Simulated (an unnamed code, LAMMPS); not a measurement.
# Molecular dynamics of amorphous Zn24Cd12Se15S21 (72 atoms)

Aim: follow amorphous Zn24Cd12Se15S21 (72 atoms) for a short time with forces from DFT, then look at structure and electrons in the last frame.

Method: Kohn-Sham DFT, PBE, PAW (set soft_2, large core), plane waves, in the unnamed code.

### 1. Starting point

The cell holds 72 atoms: 24 Zn, 12 Cd, 15 Se and 21 S. Its edges and angles: a = 11.871 Å, b = 11.871 Å, c = 11.871 Å, α = 90.0°, β = 90.0°, γ = 90.0°. 72 atoms (24 Zn, 12 Cd, 15 Se, 21 S) placed at random at 4.74 g/cm³, melted at 2500 K for 10 ps at fixed volume with the Stillinger-Weber II-VI potential (Zhou et al., Phys. Rev. B 88, 085309 (2013)). Quenched from 2500 K to 300 K at 500 K/ps and fixed volume, held 5 ps.

Before any run, some limits are plain. The quench rate of 500 K/ps far exceeds what a furnace or splat quench reaches, so expect more defects and frozen-in strain than in a real sample. The network of bonds at the start is that of the classical potential that made the cell. Only the Γ point is sampled, in a cell whose shortest periodic width is 12 Å.

### 2. How the cell was made

A classical potential supplies the starting structure, since it reaches far longer times than DFT.

This step: classical MD, Stillinger-Weber II-VI potential (Zhou et al., Phys. Rev. B 88, 085309 (2013)) (LAMMPS 22 Jul 2025 - Update 4).

The input, in.lmp:

```
# melt-quench of Zn24Cd12Se15S21
units metal
atom_style atomic
boundary p p p
region box block 0 11.8708 0 11.8708 0 11.8708
create_box 4 box
mass 1 65.3800   # Zn
mass 2 112.4140   # Cd
mass 3 78.9710   # Se
mass 4 32.0600   # S
create_atoms 1 random 24 708061 NULL overlap 2.05 maxtry 2000
create_atoms 2 random 12 708068 NULL overlap 2.05 maxtry 2000
create_atoms 3 random 15 708075 NULL overlap 2.05 maxtry 2000
create_atoms 4 random 21 708082 NULL overlap 2.05 maxtry 2000
pair_style sw
pair_coeff * * CdTeZnSeHgS0.sw Zn Cd Se S
neigh_modify delay 0 every 1 check yes
thermo_style custom step time temp pe press density
thermo_modify norm yes
timestep 0.001
thermo 100
min_style cg
minimize 1e-4 1e-4 200 2000
reset_timestep 0
velocity all create 2500 708062 mom yes dist gaussian
fix lim all nve/limit 0.05
fix lan all langevin 2500 2500 0.1 708063 zero yes
thermo 500
run 1000 post no
unfix lim
unfix lan
thermo 1666
fix md all nvt temp 2500 2500 0.1
run 10000 post no
unfix md
thermo 440
fix md all nvt temp 2500 300 0.1
run 4400 post no
unfix md
thermo 2500
fix md all nvt temp 300 300 0.1
run 5000 post no
unfix md
write_dump all custom glass.dump id type xs ys zs modify sort id
```

Started as:

```bash
$ lmp -in in.lmp -log none -nocite
```

Numbers of over 12 decimals in the logs are rounded to 6 here.

What it wrote:

```text
LAMMPS (22 Jul 2025 - Update 4)
Created orthogonal box = (0 0 0) to (11.8708 11.8708 11.8708)
Created 24 atoms
Created 12 atoms
Created 15 atoms
Created 21 atoms
   Step          Time           Temp          PotEng         Press         Density
         0   0              0              0.85948457     653069.92      4.7409514
       100   0.1            0             -2.2220212      6368.5931      4.7409514
       116   0.116          0             -2.2299323      10066.943      4.7409514
Minimization stats:
  Stopping criterion = energy tolerance
  Energy initial, next-to-last, final =
     0.859484570600255  -2.22971754730144  -2.22993225166648
  Force two-norm initial, final = 128.22983 0.4952978
  Iterations, force evaluations = 116 171
   Step          Time           Temp          PotEng         Press         Density
         0   0              2500          -2.2299323      24717.095      4.7409514
[... 5 lines left out ...]
      1666   1.666          2299.7578     -1.8513586      80939.139      4.7409514
      3332   3.332          2574.3483     -1.8940364      50669.603      4.7409514
      4998   4.998          2584.3572     -1.9361843      22982.933      4.7409514
      6664   6.664          2612.3986     -1.8606941      57573.645      4.7409514
      8330   8.33           2651.2783     -1.9800525      54557.054      4.7409514
[... 2 lines left out ...]
   Step          Time           Temp          PotEng         Press         Density
[... 11 lines left out ...]
   Step          Time           Temp          PotEng         Press         Density
     15400   15.4           343.28685     -2.3472203      6427.4848      4.7409514
     17500   17.5           309.09572     -2.3682005      5672.7658      4.7409514
     20000   20             280.69994     -2.3810328      5194.017       4.7409514
     20400   20.4           321.44464     -2.3812086      13646.805      4.7409514
```

### 3. Dynamics at 900 K

A Nosé–Hoover thermostat steers the temperature while disturbing the dynamics little. The time step is 2.0 fs.

The input, input.yaml:

```yaml
crystal:
  lattice:
    - [11.8708, 0.0, 0.0]
    - [0.0, 11.8708, 0.0]
    - [0.0, 0.0, 11.8708]
  atoms:
    - { symbol: Zn, position: [0.7358, 0.15677, 0.17515] }
    - { symbol: Zn, position: [0.85918, 0.80773, 0.0604] }
    - { symbol: Zn, position: [0.19854, 0.2668, 0.83219] }
    - { symbol: Zn, position: [0.95116, 0.58707, 0.47459] }
    - { symbol: Zn, position: [0.49012, 0.12224, 0.33758] }
    - { symbol: Zn, position: [0.29355, 0.75204, 0.07039] }
    - { symbol: Zn, position: [0.98408, 0.23754, 0.95501] }
    - { symbol: Zn, position: [0.78506, 0.40615, 0.2629] }
    - { symbol: Zn, position: [0.00755, 0.83335, 0.56729] }
    - { symbol: Zn, position: [0.1192, 0.1022, 0.5994] }
    - { symbol: Zn, position: [0.6607, 0.52394, 0.546] }
    - { symbol: Zn, position: [0.31817, 0.55515, 0.94036] }
    - { symbol: Zn, position: [0.45554, 0.87973, 0.28786] }
    - { symbol: Zn, position: [0.31027, 0.07099, 0.07242] }
    - { symbol: Zn, position: [0.71524, 0.73067, 0.35136] }
    - { symbol: Zn, position: [0.86532, 0.05193, 0.3722] }
    - { symbol: Zn, position: [0.58799, 0.62056, 0.0951] }
    - { symbol: Zn, position: [0.12764, 0.92569, 0.29643] }
    - { symbol: Zn, position: [0.04718, 0.97293, 0.0908] }
    - { symbol: Zn, position: [0.90929, 0.31211, 0.57556] }
    - { symbol: Zn, position: [0.39762, 0.58919, 0.34755] }
    - { symbol: Zn, position: [0.56476, 0.92228, 0.00469] }
    - { symbol: Zn, position: [0.38686, 0.38032, 0.13773] }
    - { symbol: Zn, position: [0.37483, 0.35557, 0.57822] }
    - { symbol: Cd, position: [0.09403, 0.28978, 0.30745] }
    - { symbol: Cd, position: [0.64539, 0.85273, 0.53257] }
    - { symbol: Cd, position: [0.60719, 0.2367, 0.4676] }
    - { symbol: Cd, position: [0.20954, 0.48457, 0.59732] }
    - { symbol: Cd, position: [0.06358, 0.58598, 0.19906] }
    - { symbol: Cd, position: [0.91205, 0.46061, 0.8871] }
    - { symbol: Cd, position: [0.33812, 0.83508, 0.61529] }
    - { symbol: Cd, position: [0.4329, 0.05225, 0.73458] }
    - { symbol: Cd, position: [0.75839, 0.72158, 0.79445] }
    - { symbol: Cd, position: [0.6384, 0.3281, 0.80205] }
    - { symbol: Cd, position: [0.80402, 0.06327, 0.74453] }
    - { symbol: Cd, position: [0.10543, 0.72441, 0.84271] }
    - { symbol: Se, position: [0.79856, 0.42537, 0.69589] }
    - { symbol: Se, position: [0.3767, 0.30661, 0.9449] }
    - { symbol: Se, position: [0.43301, 0.705, 0.76827] }
    - { symbol: Se, position: [0.1468, 0.48594, 0.81428] }
    - { symbol: Se, position: [0.94103, 0.67702, 0.67456] }
    - { symbol: Se, position: [0.10449, 0.73327, 0.39697] }
    - { symbol: Se, position: [0.96776, 0.38738, 0.14943] }
    - { symbol: Se, position: [0.31753, 0.21273, 0.23675] }
    - { symbol: Se, position: [0.61681, 0.16073, 0.67886] }
    - { symbol: Se, position: [0.83891, 0.95077, 0.5618] }
    - { symbol: Se, position: [0.7852, 0.89756, 0.23583] }
    - { symbol: Se, position: [0.15436, 0.06181, 0.92451] }
    - { symbol: Se, position: [0.4635, 0.45324, 0.74691] }
    - { symbol: Se, position: [0.77763, 0.61958, 0.99498] }
    - { symbol: Se, position: [0.15176, 0.91853, 0.70338] }
    - { symbol: S, position: [0.2747, 0.6611, 0.49326] }
    - { symbol: S, position: [0.61081, 0.6879, 0.65099] }
    - { symbol: S, position: [0.47511, 0.74911, 0.98919] }
    - { symbol: S, position: [0.59875, 0.00205, 0.19672] }
    - { symbol: S, position: [0.98198, 0.19078, 0.72139] }
    - { symbol: S, position: [0.63102, 0.24853, 0.0217] }
    - { symbol: S, position: [0.80773, 0.25093, 0.39755] }
    - { symbol: S, position: [0.29508, 0.91203, 0.18109] }
    - { symbol: S, position: [0.06037, 0.09158, 0.39722] }
    - { symbol: S, position: [0.78131, 0.5528, 0.39108] }
    - { symbol: S, position: [0.50141, 0.43922, 0.43906] }
    - { symbol: S, position: [0.46414, 0.95296, 0.47729] }
    - { symbol: S, position: [0.75094, 0.92025, 0.9237] }
    - { symbol: S, position: [0.4638, 0.07848, 0.94522] }
    - { symbol: S, position: [0.28447, 0.56653, 0.17893] }
    - { symbol: S, position: [0.28789, 0.19442, 0.67221] }
    - { symbol: S, position: [0.58848, 0.41623, 0.18589] }
    - { symbol: S, position: [0.54248, 0.70214, 0.27786] }
    - { symbol: S, position: [0.05212, 0.41777, 0.47968] }
    - { symbol: S, position: [0.06611, 0.76413, 0.04827] }
    - { symbol: S, position: [0.88785, 0.09406, 0.058] }
kpoints:
  mp_grid: { grid: [1, 1, 1] }
hamiltonian:
  xc: pbe
  pseudopotentials: { kind: paw, core: large }
scf:
  occupations: { method: gaussian, width: 0.05 }
output:
  forces: true
md:
  timestep: 2.0
  n_steps: 65
  ensemble: nvt_nose_hoover
  temperature: 900
  initial_velocities: maxwell_boltzmann
  seed: 2414
```

Started as:

```bash
$ dft run input.yaml --threads 4 --pin off --max-ram 8192MiB --backend cpu --events-out ev --progress --plain --runs-dir out
```

What it wrote:

```text
Warning: md: disabling space-group detection — thermal motion breaks the input geometry's symmetry, so no spatial operation reduces the k-mesh or symmetrises the density; time reversal is kept, so that k and −k are solved as one point where they differ and the mesh holds both, and exact exchange and, on two spinor components, a DFT+U term hold to it where the run has them: [...]
Engine: dft, aarch64-unknown-linux-gnu
Pseudopotentials: kind: paw
Pseudopotential: Zn, paw, valence charge 12, recommended cutoff 420 eV (normal), Zn.paw
Pseudopotential: Cd, paw, valence charge 20, recommended cutoff 420 eV (normal), Cd.paw
Pseudopotential: Se, paw, valence charge 6, recommended cutoff 420 eV (normal), Se.paw#standard-large-core
Pseudopotential: S, paw, valence charge 6, recommended cutoff 420 eV (normal), S.paw
[... 5 lines on functional and potentials left out ...]
Crystal: 72 atoms, lattice volume = 1672.784 Å³
Basis set: ecut = 420 eV, 32675 PW (Γ), exchange–correlation on 160×160×160 points (8 copies of the dense FFT grid, shifted against one another)
Bands: 447, of which v1, the nominal top of the filled ones, is band 372 counted from 1 (371 counted from 0)
Symmetry: 1 space group operations
k-points: 1
[... 9 lines on functional and potentials left out ...]
Initial density: superposition of atomic densities (chi_scale 0.1, normalization cell, long waves kept (reshape's long-wave potential 0.35 eV rms))
Initial wavefunctions: pseudopotential atomic-orbital guess
Functional: x = pbe(κ = 0.804, μ = 0.219515), c = pbe(β = 0.066725)
SCF iter   1: F=—  HF=-236355.058237 eV  |F-HF|=—  |Δ(HF+E_count)|=         —  Δρ=3.67e-2  dr2=4.64e1  ethr=3.10e-3  ⟨swp⟩=8.0  Hψ=1859  notcnv=0  defer=37
preconditioner: auto → LDOS  [insulator: Δε(μ)=0.130 eV  Ē_g=10.266 eV  σ=0.050 eV  W_gap=0.93  n_scr=388 (ndim 8)  ℏωp=23.1 eV  f_vac=0.039  D(μ)=8.43/eV (n_scr^D=26)  ε∞_Penn≈6.1  β→1.0]
SCF iter   2: F=—  HF=-236360.384573 eV  |F-HF|=—  |Δ(HF+E_count)|=    5.33e0  Δρ=4.07e-2  dr2=6.91e1  ethr=3.10e-3  ⟨swp⟩=3.0  Hψ=904  notcnv=0  defer=66
preconditioner: auto → Resta (q_TF=auto, 2.384 Å⁻¹)  ε∞=6.9  [insulator: Δε(μ)=0.183 eV  Ē_g=9.544 eV  σ=0.050 eV  W_gap=0.99  n_scr=388 (ndim 8)  ℏωp=23.1 eV  f_vac=0.057  D(μ)=1.62/eV (n_scr^D=0)  ε∞_Penn≈6.9  β→0.5]
SCF iter   3: F=—  HF=-236347.831449 eV  |F-HF|=—  |Δ(HF+E_count)|=    1.26e1  Δρ=9.47e-3  dr2=2.93e0  ethr=3.10e-3  ⟨swp⟩=3.0  Hψ=820  notcnv=0  defer=65
SCF iter   4: F=—  HF=-236347.511287 eV  |F-HF|=—  |Δ(HF+E_count)|=   3.20e-1  Δρ=6.48e-3  dr2=1.58e0  ethr=3.93e-4  ⟨swp⟩=3.0  Hψ=659  notcnv=0  defer=64
SCF iter   5: F=—  HF=-236347.657241 eV  |F-HF|=—  |Δ(HF+E_count)|=   1.46e-1  Δρ=6.69e-3  dr2=3.11e0  ethr=2.13e-4  ⟨swp⟩=2.0  Hψ=683  notcnv=0  defer=64
SCF iter   6: F=—  HF=-236347.468496 eV  |F-HF|=—  |Δ(HF+E_count)|=   1.89e-1  Δρ=3.27e-3  dr2=7.26e-1  ethr=2.13e-4  ⟨swp⟩=2.0  Hψ=525  notcnv=0  defer=64
SCF iter   7: F=—  HF=-236347.435864 eV  |F-HF|=—  |Δ(HF+E_count)|=   3.26e-2  Δρ=1.96e-3  dr2=2.61e-1  ethr=9.76e-5  ⟨swp⟩=1.0  Hψ=383  notcnv=0  defer=64
SCF iter   8: F=—  HF=-236347.435457 eV  |F-HF|=—  |Δ(HF+E_count)|=   4.07e-4  Δρ=2.06e-3  dr2=2.96e-1  ethr=3.51e-5  ⟨swp⟩=2.0  Hψ=456  notcnv=0  defer=64
SCF iter   9: F=—  HF=-236347.429137 eV  |F-HF|=—  |Δ(HF+E_count)|=   6.32e-3  Δρ=7.11e-4  dr2=3.07e-2  ethr=3.51e-5  ⟨swp⟩=1.0  Hψ=383  notcnv=0  defer=64
SCF iter  10: F=—  HF=-236347.428859 eV  |F-HF|=—  |Δ(HF+E_count)|=   2.79e-4  Δρ=2.97e-4  dr2=3.30e-3  ethr=4.12e-6  ⟨swp⟩=2.0  Hψ=514  notcnv=0  defer=64
SCF iter  11: F=—  HF=-236347.429550 eV  |F-HF|=—  |Δ(HF+E_count)|=   6.91e-4  Δρ=1.35e-4  dr2=6.88e-4  ethr=4.43e-7  ⟨swp⟩=2.0  Hψ=673  notcnv=0  defer=64
SCF iter  12: F=—  HF=-236347.429812 eV  |F-HF|=—  |Δ(HF+E_count)|=   2.63e-4  Δρ=9.99e-5  dr2=4.91e-4  ethr=9.25e-8  ⟨swp⟩=2.0  Hψ=505  notcnv=0  defer=64
SCF iter  13: F=—  HF=-236347.429973 eV  |F-HF|=—  |Δ(HF+E_count)|=   1.61e-4  Δρ=5.07e-5  dr2=1.28e-4  ethr=6.59e-8  ⟨swp⟩=2.0  Hψ=504  notcnv=0  defer=64
SCF iter  14: F=—  HF=-236347.429990 eV  |F-HF|=—  |Δ(HF+E_count)|=   1.71e-5  Δρ=2.64e-5  dr2=2.64e-5  ethr=1.73e-8  ⟨swp⟩=2.0  Hψ=499  notcnv=0  defer=64
SCF iter  15: F=—  HF=-236347.429963 eV  |F-HF|=—  |Δ(HF+E_count)|=   2.70e-5  Δρ=2.11e-5  dr2=3.24e-5  ethr=3.55e-9  ⟨swp⟩=2.0  Hψ=731  notcnv=0  defer=64
SCF iter  16: F=—  HF=-236347.429966 eV  |F-HF|=—  |Δ(HF+E_count)|=   2.52e-6  Δρ=1.01e-5  dr2=4.13e-6  ethr=3.55e-9  ⟨swp⟩=2.0  Hψ=393  notcnv=0  defer=64
SCF iter  17: F=—  HF=-236347.429967 eV  |F-HF|=—  |Δ(HF+E_count)|=   1.79e-6  Δρ=9.29e-6  dr2=4.67e-6  ethr=5.56e-10  ⟨swp⟩=4.0  Hψ=797  notcnv=0  defer=64
SCF iter  18: F=—  HF=-236347.429968 eV  |F-HF|=—  |Δ(HF+E_count)|=   6.37e-7  Δρ=7.00e-6  dr2=3.83e-6  ethr=5.56e-10  ⟨swp⟩=2.0  Hψ=495  notcnv=0  defer=64
SCF iter  19: F=—  HF=-236347.429968 eV  |F-HF|=—  |Δ(HF+E_count)|=   1.26e-7  Δρ=2.57e-6  dr2=2.99e-7  ethr=5.15e-10  ⟨swp⟩=1.0  Hψ=383  notcnv=0  defer=64
SCF iter  20: F=-236347.429968 eV  HF=-236347.429968 eV  |F-HF|=2.14e-8  |Δ(HF+E_count)|=   9.02e-8  Δρ=1.16e-6  dr2=5.32e-8  ethr=9.68e-12  ⟨swp⟩=3.0  Hψ=1657  notcnv=0
SCF 1 converged in 20 iterations: F = -236347.429968 eV  dr2 = 5.32e-8
[...]
md step     6: t =    12.00 fs  T =   869.9 K  F+E_penalty+E_count = -236347.15163481 eV  E_kin = 7.983054 eV  conserved = -236339.16936646 eV  (7 SCF iters)
md step     7: t =    14.00 fs  T =   862.1 K  F+E_penalty+E_count = -236347.07924170 eV  E_kin = 7.911606 eV  conserved = -236339.16901689 eV  (6 SCF iters)
md step     8: t =    16.00 fs  T =   854.9 K  F+E_penalty+E_count = -236347.01177047 eV  E_kin = 7.845353 eV  conserved = -236339.16865555 eV  (6 SCF iters)
md step     9: t =    18.00 fs  T =   848.9 K  F+E_penalty+E_count = -236346.95526454 eV  E_kin = 7.790298 eV  conserved = -236339.16837168 eV  (7 SCF iters)
md step    10: t =    20.00 fs  T =   844.6 K  F+E_penalty+E_count = -236346.91479474 eV  E_kin = 7.751445 eV  conserved = -236339.16827037 eV  (12 SCF iters)
md step    11: t =    22.00 fs  T =   842.4 K  F+E_penalty+E_count = -236346.89311324 eV  E_kin = 7.731510 eV  conserved = -236339.16842124 eV  (7 SCF iters)
md step    12: t =    24.00 fs  T =   842.3 K  F+E_penalty+E_count = -236346.88958964 eV  E_kin = 7.729823 eV  conserved = -236339.16888192 eV  (7 SCF iters)
md step    13: t =    26.00 fs  T =   843.5 K  F+E_penalty+E_count = -236346.89928443 eV  E_kin = 7.741380 eV  conserved = -236339.16972724 eV  (6 SCF iters)
md step    14: t =    28.00 fs  T =   845.1 K  F+E_penalty+E_count = -236346.91207104 eV  E_kin = 7.756035 eV  conserved = -236339.17097455 eV  (7 SCF iters)
md step    15: t =    30.00 fs  T =   845.4 K  F+E_penalty+E_count = -236346.91266751 eV  E_kin = 7.758606 eV  conserved = -236339.17251799 eV  (7 SCF iters)
md step    16: t =    32.00 fs  T =   842.4 K  F+E_penalty+E_count = -236346.88264319 eV  E_kin = 7.730989 eV  conserved = -236339.17402422 eV  (5 SCF iters)
md step    17: t =    34.00 fs  T =   834.4 K  F+E_penalty+E_count = -236346.80586098 eV  E_kin = 7.657714 eV  conserved = -236339.17482964 eV  (5 SCF iters)
md step    18: t =    36.00 fs  T =   821.1 K  F+E_penalty+E_count = -236346.67854511 eV  E_kin = 7.535949 eV  conserved = -236339.17401573 eV  (6 SCF iters)
md step    19: t =    38.00 fs  T =   805.0 K  F+E_penalty+E_count = -236346.52204570 eV  E_kin = 7.387682 eV  conserved = -236339.17099669 eV  (5 SCF iters)
md step    20: t =    40.00 fs  T =   791.6 K  F+E_penalty+E_count = -236346.38916099 eV  E_kin = 7.264972 eV  conserved = -236339.16660072 eV  (13 SCF iters)
md step    21: t =    42.00 fs  T =   788.3 K  F+E_penalty+E_count = -236346.34953450 eV  E_kin = 7.234992 eV  conserved = -236339.16341481 eV  (5 SCF iters)
md step    22: t =    44.00 fs  T =   800.2 K  F+E_penalty+E_count = -236346.45154616 eV  E_kin = 7.343778 eV  conserved = -236339.16390820 eV  (4 SCF iters)
md step    23: t =    46.00 fs  T =   826.4 K  F+E_penalty+E_count = -236346.68767785 eV  E_kin = 7.584152 eV  conserved = -236339.16783124 eV  (5 SCF iters)
[...]
md step    58: t =   116.00 fs  T =   985.1 K  F+E_penalty+E_count = -236347.94214255 eV  E_kin = 9.040306 eV  conserved = -236339.16927583 eV  (9 SCF iters)
md step    59: t =   118.00 fs  T =  1002.7 K  F+E_penalty+E_count = -236348.10400508 eV  E_kin = 9.202090 eV  conserved = -236339.17046530 eV  (9 SCF iters)
md step    60: t =   120.00 fs  T =  1020.4 K  F+E_penalty+E_count = -236348.26703945 eV  E_kin = 9.364513 eV  conserved = -236339.17138123 eV  (12 SCF iters)
md step    61: t =   122.00 fs  T =  1036.6 K  F+E_penalty+E_count = -236348.41775487 eV  E_kin = 9.513374 eV  conserved = -236339.17253042 eV  (8 SCF iters)
md step    62: t =   124.00 fs  T =  1049.6 K  F+E_penalty+E_count = -236348.54039712 eV  E_kin = 9.632757 eV  conserved = -236339.17387485 eV  (5 SCF iters)
md step    63: t =   126.00 fs  T =  1057.4 K  F+E_penalty+E_count = -236348.61700984 eV  E_kin = 9.704656 eV  conserved = -236339.17528957 eV  (4 SCF iters)
md step    64: t =   128.00 fs  T =  1058.2 K  F+E_penalty+E_count = -236348.62953462 eV  E_kin = 9.711159 eV  conserved = -236339.17651669 eV  (5 SCF iters)
md step    65: t =   130.00 fs  T =  1050.3 K  F+E_penalty+E_count = -236348.56396479 eV  E_kin = 9.638692 eV  conserved = -236339.17709973 eV  (13 SCF iters)
SCF converged after 13 iterations
Free energy (F): -236348.563965 eV
Harris-Foulkes:  -236348.563965 eV  (|F-HF|=1.37e-8)
Internal energy: -236348.554159 eV  (E = F + TS)
E sigma→0 (E₀):  -236348.559062 eV
Entropy (-TS):   -0.009806 eV (-0.136 meV/atom)
Fermi energy:    6.992056 eV
--- Per-component energies (eV) ---
  E_band       = -6383.322715
  E_kinetic    = 12937.118330
  E_local      = -102537.397353  (includes V_loc(G=0)·N_el)
  E_nonlocal   = 16552.131339
  E_hartree    = 44930.856336
  E_xc         = -10287.468118
  E_vxc        = -6937.252685  (∫ρ·V_xc dr)
  E_paw        = -138553.189007  (= ΣΔE_a)
  E_vpaw       = -16259.622392  (= ΣTr[D̂ρ^β])
  E_aug_tail   = -0.008446  (compensation charges beyond the density's cutoff)
  E_ewald      = -59390.597241
  E_smearing   = -0.009806  (= −TS)
  E_closure    = 0.000000  (closes the sum)
  Σ components = -236348.563965   (vs F -236348.563965, Δ=0.00e0)
--- Forces (eV/Å), atoms counted from 1 ---
  atom   1  Zn    -0.88551392    -0.08109410     0.33050367
  atom   2  Zn     1.02823643    -0.69636957     1.10857429
  atom   3  Zn     0.87122733    -0.72382305    -0.30331320
  atom   4  Zn    -0.55134869    -0.96029850     0.64854615
  atom   5  Zn    -0.08670207    -0.08889173    -0.52534709
  atom   6  Zn     0.37068478     0.14975273    -0.11074104
  atom   7  Zn    -0.13378570    -0.14618390     0.43629356
  atom   8  Zn     0.63195503     0.09138380    -0.23388352
  atom   9  Zn     0.61127138    -0.22994991     0.56952187
  atom  10  Zn     0.21385355     0.41014760     0.38133420
  atom  11  Zn    -0.29698829     0.65178886     0.81405285
  atom  12  Zn     0.18872886    -0.34271984     1.27550908
  atom  13  Zn    -0.88427772     1.69173692     0.41062571
  atom  14  Zn    -1.80527790    -0.36032126     0.57629124
[...]
atom  71  S      0.30865793    -0.42845783    -0.09561035
  atom  72  S     -0.52800587     0.32575920    -0.11033090
  max |Σ_I F_I| component: 1.58e-5 eV/Å
--- MD trajectory: 65 steps, t = 0.0 → 130.0 fs ---
  final state: T = 1050.3 K   F+E_penalty+E_count = -236348.56396479 eV   E_kin = 9.638692 eV
  conserved energy: peak-to-peak 1.368e-2 eV (1.901e-4 eV/atom) over 130.0 fs
```

Elapsed: 21 min, on 4 threads of Arm Neoverse V1, shared host; peak memory 2.5 GiB.

The program notes that potentials were chosen by core size and it switched symmetry off.

(Continued in part 2 of 3.)

[Logs are printed without paths, hosts, clocks, repeated set-up lines and the standing remarks that a program may print on its own settings, such as how far it seeks lower states.]

[Hosts, paths, dates, database ids (printed as entryN), source tags and the programs' standing remarks are cut or masked in the printed files.]
